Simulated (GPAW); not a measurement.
Tellurium (P3_121, 3 atoms a cell), treated twice.

The database entry behind the starting cell differs from later determinations by our own check (inner coordinate of an old entry), so it need not match the best structure at ambient conditions.

```cif
data_structure
_symmetry_space_group_name_H-M 'P 1'
_symmetry_Int_Tables_number 1
_cell_length_a 4.4540
_cell_length_b 4.4540
_cell_length_c 5.9240
_cell_angle_alpha 90.000
_cell_angle_beta 90.000
_cell_angle_gamma 120.000
_cell_volume 101.78
loop_
_atom_site_label
_atom_site_type_symbol
_atom_site_fract_x
_atom_site_fract_y
_atom_site_fract_z
_atom_site_occupancy
Te1 Te 0.26900 0.00000 0.33333 1
Te2 Te 0.00000 0.26900 0.66667 1
Te3 Te 0.73100 0.73100 0.00000 1
```

The cell and positions come from the Crystallography Open Database and are kept as given unless a step says otherwise. Spin-orbit coupling is left out unless a run names it.

The first (GPAW, G0W0 on PBE, PAW, 3×3×4 mesh, 159 bands, screening to 78 eV, Godby-Needs plasmon pole) moved the gap on the mesh from 0.17 eV to 0.40 eV.

**Question.** What gap does the second give (GPAW, one-shot Hartree-Fock on PBE, PAW, 3×3×4 mesh, static)?

3.98 eV, that is +3.58 eV from the first. Without screening, exchange opens the gap far too much.

The 3×3×4 mesh is coarse for this cell, which bears on the long-range parts of exchange and screening.

Wall times in the study that this comes from, which may hold more runs than are used here (GPAW, Te, 3 atoms, cutoff 450 eV), all on 4 MPI ranks of Intel Xeon Platinum 8559C (Emerald Rapids), shared host:

| run | level | k-mesh | bands | screening cutoff | frequencies | wall time |
| --- | --- | --- | --- | --- | --- | --- |
| SCF | PBE | 6×6×4 | – | – | – | 7.7 s |
| states at fixed density | PBE | 3×3×4 | 352 | – | – | 26 s |
| G0W0 | PBE | 3×3×4 | 159 | 78 eV | plasmon pole | 46 s |
| hybrid levels | Hartree-Fock on PBE | 3×3×4 | – | – | – | 3.6 s |

Each time is that of one step. Some steps read the files of earlier runs, which need not all be listed here.

[Paths, hosts, dates, memory and timing lines, banners, echoed tables and standing remarks are left out of the program output.]

[Logs are printed without paths, hosts, clocks, repeated set-up lines and the standing remarks that a program may print on its own settings, such as how far it seeks lower states.]

[Runs of the session that timed out or met a known fault of the program may be left out.]

[Hosts, paths, dates, database ids (printed as entryN), source tags and the programs' standing remarks are cut or masked in the printed files.]
